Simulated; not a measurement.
**V_Mg (−2) in a 72-atom cell of MgH2 (P4_2/mnm)**

Wanted: the geometry of V_Mg at charge −2 in MgH2 (P4_2/mnm), and the states that it brings. We take a cell of 72 host atoms with 1 Mg taken out.

Calculated with an electronic-structure code; plane-wave PAW DFT, PBEsol; relaxation and single points of a defect supercell at fixed charge in a uniform background.

**1. Set-up**

The cell holds 71 atoms: 23 Mg and 48 H. Cell: a = 8.954 Å, b = 8.954 Å, c = 9.023 Å, α = 90.0°, β = 90.0°, γ = 90.0°. It derives from MgH2 (space group P4_2/mnm). Nearest the centre at fractional (0.500, 0.500, 0.667): H15 at 1.93 Å, H70 at 1.93 Å, H48 at 1.95 Å, H28 at 1.95 Å, H54 at 1.95 Å, H34 at 1.95 Å, Mg62 at 3.01 Å, Mg56 at 3.01 Å. The cell carries charge −2.

Known beforehand: the electronic dielectric constant, (4.16, 4.16, 4.21), and the static one, (11.89, 11.89, 8.50), from a response run on this crystal (DFPT, PBEsol) at that run's own cell.

The cell's shortest repeat is 9.0 Å.

**2. Relaxation, PBEsol**

Each atom starts 0.05 Å or so off its site in a random direction: a symmetric start keeps its symmetry, and would miss off-centre moves and Jahn–Teller distortions. Forces are taken at one point at (¼, ¼, ¼). The cell holds 2 electrons more than the neutral one, with a uniform background that keeps it neutral on the whole.

Contents of qm2.relax/input.yaml:

```yaml
crystal:
  lattice:
    - [8.95437031, 0.0, 0.0]
    - [0.0, 8.95437031, 0.0]
    - [0.0, 0.0, 9.0232221]
  atoms:
    - { symbol: Mg, position: [0.25, 0.25, 0.16666667] }
    - { symbol: Mg, position: [0.0, 0.0, 0.0] }
    - { symbol: H, position: [0.34777188, 0.34777188, 0.0] }
    - { symbol: H, position: [0.40222812, 0.09777188, 0.16666667] }
    - { symbol: H, position: [0.15222812, 0.15222812, 0.0] }
    - { symbol: H, position: [0.09777188, 0.40222812, 0.16666667] }
    - { symbol: Mg, position: [0.25, 0.25, 0.5] }
    - { symbol: Mg, position: [0.0, 0.0, 0.33333333] }
    - { symbol: H, position: [0.34777188, 0.34777188, 0.33333333] }
    - { symbol: H, position: [0.40222812, 0.09777188, 0.5] }
    - { symbol: H, position: [0.15222812, 0.15222812, 0.33333333] }
    - { symbol: H, position: [0.09777188, 0.40222812, 0.5] }
    - { symbol: Mg, position: [0.25, 0.25, 0.83333333] }
    - { symbol: Mg, position: [0.0, 0.0, 0.66666667] }
    - { symbol: H, position: [0.34777188, 0.34777188, 0.66666667] }
    - { symbol: H, position: [0.40222812, 0.09777188, 0.83333333] }
    - { symbol: H, position: [0.15222812, 0.15222812, 0.66666667] }
    - { symbol: H, position: [0.09777188, 0.40222812, 0.83333333] }
    - { symbol: Mg, position: [0.25, 0.75, 0.16666667] }
    - { symbol: Mg, position: [0.0, 0.5, 0.0] }
    - { symbol: H, position: [0.34777188, 0.84777188, 0.0] }
    - { symbol: H, position: [0.40222812, 0.59777188, 0.16666667] }
    - { symbol: H, position: [0.15222812, 0.65222812, 0.0] }
    - { symbol: H, position: [0.09777188, 0.90222812, 0.16666667] }
    - { symbol: Mg, position: [0.25, 0.75, 0.5] }
    - { symbol: Mg, position: [0.0, 0.5, 0.33333333] }
    - { symbol: H, position: [0.34777188, 0.84777188, 0.33333333] }
    - { symbol: H, position: [0.40222812, 0.59777188, 0.5] }
    - { symbol: H, position: [0.15222812, 0.65222812, 0.33333333] }
    - { symbol: H, position: [0.09777188, 0.90222812, 0.5] }
    - { symbol: Mg, position: [0.25, 0.75, 0.83333333] }
    - { symbol: Mg, position: [0.0, 0.5, 0.66666667] }
    - { symbol: H, position: [0.34777188, 0.84777188, 0.66666667] }
    - { symbol: H, position: [0.40222812, 0.59777188, 0.83333333] }
    - { symbol: H, position: [0.15222812, 0.65222812, 0.66666667] }
    - { symbol: H, position: [0.09777188, 0.90222812, 0.83333333] }
    - { symbol: Mg, position: [0.75, 0.25, 0.16666667] }
    - { symbol: Mg, position: [0.5, 0.0, 0.0] }
    - { symbol: H, position: [0.84777188, 0.34777188, 0.0] }
    - { symbol: H, position: [0.90222812, 0.09777188, 0.16666667] }
    - { symbol: H, position: [0.65222812, 0.15222812, 0.0] }
    - { symbol: H, position: [0.59777188, 0.40222812, 0.16666667] }
    - { symbol: Mg, position: [0.75, 0.25, 0.5] }
    - { symbol: Mg, position: [0.5, 0.0, 0.33333333] }
    - { symbol: H, position: [0.84777188, 0.34777188, 0.33333333] }
    - { symbol: H, position: [0.90222812, 0.09777188, 0.5] }
    - { symbol: H, position: [0.65222812, 0.15222812, 0.33333333] }
    - { symbol: H, position: [0.59777188, 0.40222812, 0.5] }
    - { symbol: Mg, position: [0.75, 0.25, 0.83333333] }
    - { symbol: Mg, position: [0.5, 0.0, 0.66666667] }
    - { symbol: H, position: [0.84777188, 0.34777188, 0.66666667] }
    - { symbol: H, position: [0.90222812, 0.09777188, 0.83333333] }
    - { symbol: H, position: [0.65222812, 0.15222812, 0.66666667] }
    - { symbol: H, position: [0.59777188, 0.40222812, 0.83333333] }
    - { symbol: Mg, position: [0.75, 0.75, 0.16666667] }
    - { symbol: Mg, position: [0.5, 0.5, 0.0] }
    - { symbol: H, position: [0.84777188, 0.84777188, 0.0] }
    - { symbol: H, position: [0.90222812, 0.59777188, 0.16666667] }
    - { symbol: H, position: [0.65222812, 0.65222812, 0.0] }
    - { symbol: H, position: [0.59777188, 0.90222812, 0.16666667] }
    - { symbol: Mg, position: [0.75, 0.75, 0.5] }
    - { symbol: Mg, position: [0.5, 0.5, 0.33333333] }
    - { symbol: H, position: [0.84777188, 0.84777188, 0.33333333] }
    - { symbol: H, position: [0.90222812, 0.59777188, 0.5] }
    - { symbol: H, position: [0.65222812, 0.65222812, 0.33333333] }
    - { symbol: H, position: [0.59777188, 0.90222812, 0.5] }
    - { symbol: Mg, position: [0.75, 0.75, 0.83333333] }
    - { symbol: H, position: [0.84777188, 0.84777188, 0.66666667] }
    - { symbol: H, position: [0.90222812, 0.59777188, 0.83333333] }
    - { symbol: H, position: [0.65222812, 0.65222812, 0.66666667] }
    - { symbol: H, position: [0.59777188, 0.90222812, 0.83333333] }
  host:
    repeats: [2, 2, 3]
    atoms:
      - { symbol: Mg, position: [0.5, 0.5, 0.5] }
      - { symbol: Mg, position: [0.0, 0.0, 0.0] }
      - { symbol: H, position: [0.69554375, 0.69554375, 0.0] }
      - { symbol: H, position: [0.80445625, 0.19554375, 0.5] }
      - { symbol: H, position: [0.30445625, 0.30445625, 0.0] }
      - { symbol: H, position: [0.19554375, 0.80445625, 0.5] }
total_charge: -2
basis:
  ecutwfc: 420
  xc_grid: 2
hamiltonian:
  xc: pbesol
kpoints:
  mp_grid: { grid: [1, 1, 1], shift: [0.25, 0.25, 0.25] }
scf:
  occupations: { method: fixed }
  max_iter: 80
output:
  forces: true
  charged_corrections:
    epsilon: [4.16, 4.16, 4.21]
    static_epsilon: [11.89, 11.89, 8.5]
    defect_position: [0.5, 0.5, 0.666667]
relax:
  f_tol: 0.02
  max_steps: 80
  random_displacement: { amplitude: 0.05, seed: 432 }
checkpoint:
  write: "../qm2.relax.run"
  compress: false
  write_wavefunctions: true
  write_every: 100000
```

The run is started by

```bash
dft run input.yaml --threads 4 --pin off --max-ram 7536MiB --backend cpu --events-out ev --progress --plain --runs-dir out
```

Numbers of over 12 decimals in the logs are rounded to 6 here.

Log:

```text
[... repeated set-up lines and file paths are left out, and long positions are rounded to six places ...]
Engine: dft, aarch64-unknown-linux-gnu
Pseudopotentials: kind: paw
Pseudopotential: Mg, paw, valence charge 10, recommended cutoff 420 eV (normal), Mg.paw
Pseudopotential: H, paw, valence charge 1, recommended cutoff 420 eV (normal), H.paw
Functional definition: PBEsol
  exchange = pbesol_x
  correlation = pbesol_c
Crystal: 71 atoms, lattice volume = 723.489 Å³
Basis set: ecut = 420 eV, 14111 PW (Γ), exchange–correlation on 120×120×128 points (8 copies of the dense FFT grid, shifted against one another)
Bands: 211, of which v1, the nominal top of the filled ones, is band 140 counted from 1 (139 counted from 0)
Symmetry: 1 space group operations
k-points: 1
Non-local potential: Mg, projectors of the file, l = 0: 3, l = 1: 2, l = 2: 1
Non-local potential: H, projectors of the file, l = 0: 2, l = 1: 1
PAW form: soft (Blöchl's): semilocal exchange-correlation on the pseudo side does not see the compensation charge
PAW frozen core: Mg, regenerated for the run's functional, and the local potential with it (the file was generated under x = pbe(κ = 0.804, μ = 0.219515), c = pbe(β = 0.066725))
PAW one-centre angular grid: Mg, 110 points (default); XC on 64 Gauss nodes
PAW one-centre angular grid: H, 110 points (default); XC on 64 Gauss nodes
Initial density: superposition of atomic densities (neutral atoms scaled as one to the charged cell's electrons: chi_scale 0, normalization atom), corrected by the library's trained network
Initial wavefunctions: pseudopotential atomic-orbital guess
Functional: x = pbesol(κ = 0.804, μ = 0.123457), c = pbesol(β = 0.046)
SCF iter   1: F=—  HF=-44730.841228 eV  |F-HF|=—  |Δ(HF+E_count)|=         —  Δρ=1.89e-2  dr2=1.85e0  ethr=1.77e-3  ⟨swp⟩=5.0  Hψ=598  notcnv=0  defer=68
preconditioner: auto → Resta (q_TF=auto, 2.329 Å⁻¹)  ε∞=2.6  [insulator: Δε(μ)=3.112 eV  Ē_g=10.678 eV  n_scr=170 (ndim 8)  ℏωp=13.5 eV  f_vac=0.002  ε∞_Penn≈2.6]
SCF iter   2: F=—  HF=-44730.080304 eV  |F-HF|=—  |Δ(HF+E_count)|=   7.61e-1  Δρ=8.18e-3  dr2=4.12e-1  ethr=6.60e-4  ⟨swp⟩=3.0  Hψ=339  notcnv=0  defer=68
SCF iter   3: F=—  HF=-44729.920129 eV  |F-HF|=—  |Δ(HF+E_count)|=   1.60e-1  Δρ=1.42e-3  dr2=1.88e-2  ethr=1.47e-4  ⟨swp⟩=3.0  Hψ=287  notcnv=0  defer=68
SCF iter   4: F=—  HF=-44729.915887 eV  |F-HF|=—  |Δ(HF+E_count)|=   4.24e-3  Δρ=2.36e-4  dr2=2.84e-4  ethr=6.73e-6  ⟨swp⟩=2.0  Hψ=194  notcnv=0  defer=69
SCF iter   5: F=—  HF=-44729.916345 eV  |F-HF|=—  |Δ(HF+E_count)|=   4.59e-4  Δρ=3.04e-5  dr2=6.62e-6  ethr=1.01e-7  ⟨swp⟩=2.0  Hψ=243  notcnv=0  defer=69
SCF iter   6: F=-44729.916350 eV  HF=-44729.916350 eV  |F-HF|=1.44e-7  |Δ(HF+E_count)|=   4.27e-6  Δρ=7.74e-6  dr2=3.52e-7  ethr=2.36e-9  ⟨swp⟩=4.0  Hψ=535  notcnv=0
SCF 1 converged in 6 iterations: F = -44729.916350 eV  dr2 = 3.52e-7
  greatest PAW one-centre occupation: 1.000 electrons in one spin orbital (limit 2), on the Mg atom at site 0 (counted from 0), in its partial waves of l = 0
relax step   1: F+E_penalty+E_count = -44729.91634966 eV  Δ(F+E_penalty+E_count) = +0.000e0 eV  max|allowed force component| = 1.032e0 eV/Å  Δτ_max = 0.0000 Å  (6 SCF iters, dr2 threshold 1.00e-5 eV, accepted)
[... the SCF cycles and remarks between the steps are left out from here to the last step ...]
relax step   2: F+E_penalty+E_count = -44730.79361799 eV  Δ(F+E_penalty+E_count) = -8.773e-1 eV  max|allowed force component| = 6.572e-1 eV/Å  Δτ_max = 0.1947 Å  (5 SCF iters, dr2 threshold 6.65e-5 eV, accepted)
relax step   3: F+E_penalty+E_count = -44731.02806565 eV  Δ(F+E_penalty+E_count) = -2.344e-1 eV  max|allowed force component| = 2.548e-2 eV/Å  Δτ_max = 0.0703 Å  (5 SCF iters, dr2 threshold 2.70e-5 eV, accepted)
relax step   4: F+E_penalty+E_count = -44731.02806582 eV  Δ(F+E_penalty+E_count) = -1.627e-7 eV  max|allowed force component| = 2.552e-2 eV/Å  Δτ_max = 0.0000 Å  (3 SCF iters, accepted)
SCF iter   1: F=—  HF=-44731.029874 eV  |F-HF|=—  |Δ(HF+E_count)|=         —  Δρ=7.30e-4  dr2=2.96e-3  ethr=1.44e-5  ⟨swp⟩=5.0  Hψ=332  notcnv=0  defer=69
SCF iter   2: F=—  HF=-44731.029295 eV  |F-HF|=—  |Δ(HF+E_count)|=   5.79e-4  Δρ=3.81e-4  dr2=8.29e-4  ethr=1.06e-6  ⟨swp⟩=1.0  Hψ=219  notcnv=0  defer=68
SCF iter   3: F=—  HF=-44731.029073 eV  |F-HF|=—  |Δ(HF+E_count)|=   2.22e-4  Δρ=2.45e-5  dr2=3.53e-6  ethr=2.96e-7  ⟨swp⟩=3.0  Hψ=216  notcnv=0  defer=68
SCF iter   4: F=—  HF=-44731.029531 eV  |F-HF|=—  |Δ(HF+E_count)|=   4.58e-4  Δρ=5.72e-6  dr2=2.17e-7  ethr=1.26e-9  ⟨swp⟩=2.0  Hψ=256  notcnv=0  defer=67
SCF iter   5: F=-44731.029531 eV  HF=-44731.029531 eV  |F-HF|=1.44e-9  |Δ(HF+E_count)|=   1.08e-7  Δρ=1.03e-6  dr2=6.55e-9  ethr=3.57e-11  ⟨swp⟩=4.0  Hψ=531  notcnv=0
SCF 5 converged in 5 iterations: F = -44731.029531 eV  dr2 = 6.55e-9
relax step   5: F+E_penalty+E_count = -44731.02953125 eV  Δ(F+E_penalty+E_count) = -1.465e-3 eV  max|allowed force component| = 3.997e-3 eV/Å  Δτ_max = 0.0128 Å  (5 SCF iters, accepted)
NSCF: frozen V_eff on 1 k-points
the band table was solved once a step of the walk had ended and its energy, with any forces and stress, was formed, with the checks that follow a solve (1039 applications of the Hamiltonian). They found nothing against the state; [...]
SCF converged after 5 iterations
Free energy (F): -44731.029531 eV
Harris-Foulkes:  -44731.029531 eV  (|F-HF|=1.44e-9)
Internal energy: -44731.029531 eV  (E = F + TS)
E sigma→0 (E₀):  -44731.029531 eV
Fermi energy:    1.978806 eV
--- Per-component energies (eV) ---
  E_band       = -8665.310982
  E_kinetic    = 2421.052713
  E_local      = -40251.002090  (includes V_loc(G=0)·N_el)
  E_nonlocal   = 2272.680078
  E_hartree    = 14480.159035
  E_xc         = -1106.563149
  E_vxc        = -1438.380611  (∫ρ·V_xc dr)
  E_paw        = -6483.761219  (= ΣΔE_a)
  E_vpaw       = -629.919000  (= ΣTr[D̂ρ^β])
  E_aug_tail   = -0.060603  (compensation charges beyond the density's cutoff)
  E_ewald      = -16064.888128
  E_core_change = 1.353832  (= ΣΔE_core)
  E_smearing   = -0.000000  (= −TS)
  E_closure    = 0.000000  (closes the sum)
  E_deformation_potential = -19.607853  (in the stress; not in F)
  Σ components = -44731.029531   (vs F -44731.029531, Δ=0.00e0)
--- Forces (eV/Å), atoms counted from 1 ---
  atom   1  Mg    -0.00053016    -0.00029278     0.00029958
  atom   2  Mg    -0.00029618    -0.00054255     0.00044473
  [... 12 atoms left out ...]
  atom  15  H      0.00107175     0.00207522    -0.00087791
  [... 12 atoms left out ...]
  atom  28  H      0.00063767    -0.00139373     0.00231100
  [... 5 atoms left out ...]
  atom  34  H     -0.00010592     0.00247251    -0.00062022
  atom  35  H      0.00092844     0.00028425     0.00036516
  [... 12 atoms left out ...]
  atom  48  H     -0.00186705    -0.00119863     0.00291750
  [... 4 atoms left out ...]
  atom  53  H     -0.00067536     0.00007897     0.00083536
  atom  54  H      0.00137758     0.00016201     0.00036389
  [... 1 atom left out ...]
  atom  56  Mg    -0.00112688    -0.00036232     0.00276173
  [... 5 atoms left out ...]
  atom  62  Mg    -0.00076224     0.00081047    -0.00399711
  [... 7 atoms left out ...]
  atom  70  H     -0.00175286    -0.00201622    -0.00223980
  [... 1 atom left out ...]
  max |Σ_I F_I| component: 4.65e-5 eV/Å
--- Charged-cell corrections in eV (Makov–Payne, q = -2.000 e, ε = [11.890, 11.890, 8.500]) ---
  F (periodic)     = -44731.029531  (uncorrected; the corrections below are reported, never added to it)
  E_corr1          = +0.847023  (monopole, q²α_M/2ε̄L, of the cell on which ε is isotropic)
  F Makov-Payne    = -44730.182508  (F + E_corr1; no measured alignment; for a localised charge, not one spread in a band: unchecked)
  no potential alignment in this run, which stands beside a crystal: run the host's input off dft write-host-input, and read the two finished runs by dft place-levels (neither reads a slab, a wire or a sheet, whose cell leaves a vacuum)
--- Band table (eV) ---
  k-point 0: bands = ["-71.7918", "-71.7914", "-71.7673", "-71.7672", [... 203 left out ...] "12.5645", "12.6569", "12.8697", "12.9007"]
--- Relaxed structure (5 steps of the walk, 5 accepted, 0 SCFs on fresh bases) ---
  F+E_penalty+E_count = -44731.02953125 eV   max|allowed force component| = 3.997e-3 eV/Å
  atoms:
    - { symbol: Mg, position: [0.248151, 0.248711, 0.166811] }
    - { symbol: Mg, position: [-0.000769, -0.000176, -0.000787] }
    [... 12 atoms left out ...]
    - { symbol: H, position: [0.345697, 0.346113, 0.666843] }
    [... 12 atoms left out ...]
    - { symbol: H, position: [0.394612, 0.605157, 0.482695] }
    [... 5 atoms left out ...]
    - { symbol: H, position: [0.393678, 0.604042, 0.850541] }
    - { symbol: H, position: [0.145313, 0.656751, 0.666567] }
    [... 12 atoms left out ...]
    - { symbol: H, position: [0.604862, 0.395431, 0.482725] }
    [... 4 atoms left out ...]
    - { symbol: H, position: [0.656192, 0.145923, 0.666565] }
    - { symbol: H, position: [0.603633, 0.394353, 0.850443] }
    [... 1 atom left out ...]
    - { symbol: Mg, position: [0.499249, 0.499734, -0.009142] }
    [... 5 atoms left out ...]
    - { symbol: Mg, position: [0.499247, 0.499760, 0.342504] }
    [... 7 atoms left out ...]
    - { symbol: H, position: [0.652753, 0.653425, 0.666758] }
    [... 1 atom left out ...]
```

The job ended after 23 s (4 threads of Arm Neoverse V1, shared host; peak memory 1.1 GiB).

Step by step:

```csv
step,energy less that of the first step (eV),largest force component (eV/Å)
1,0.0000,1.0315
2,-0.8773,0.6572
3,-1.1117,0.0255
4,-1.1117,0.0255
5,-1.1132,0.0040
```

The atoms that moved most (Å, from the sites as typed, ahead of the random displacement, the mean shift of all atoms taken out):

```csv
atom,dx,dy,dz,length
H28,-0.061,0.068,-0.157,0.181
H48,0.071,-0.059,-0.156,0.181
H34,-0.069,0.058,0.155,0.179
H54,0.060,-0.069,0.154,0.179
H27,-0.063,0.080,-0.027,0.106
H45,0.081,-0.063,-0.027,0.106
H23,-0.080,0.063,0.027,0.106
H41,0.063,-0.080,0.028,0.105
```

The largest force component ends at 0.0040 eV/Å, within the tolerance of 0.02 eV/Å. The energy fell by 1.11 eV, counted from the randomly displaced start.

Neighbours of the ideal centre at the end:

```csv
atom,distance (Å)
H70,1.939
H15,1.951
H54,2.123
H48,2.124
H34,2.128
H28,2.129
Mg62,2.925
Mg56,2.925
```

(Continued in part 2 of 2.)

[Logs are printed without paths, hosts, clocks, repeated set-up lines and the standing remarks that a program may print on its own settings, such as how far it seeks lower states.]

[Hosts, paths, dates, database ids (printed as entryN), source tags and the programs' standing remarks are cut or masked in the printed files.]

[A defect's name tells the site on which it was built; relaxed atoms can leave that site.]

[For some hosts the program warned that the k-mesh of the response run may be too coarse for force constants and the static dielectric constant; such warnings are not shown here.]
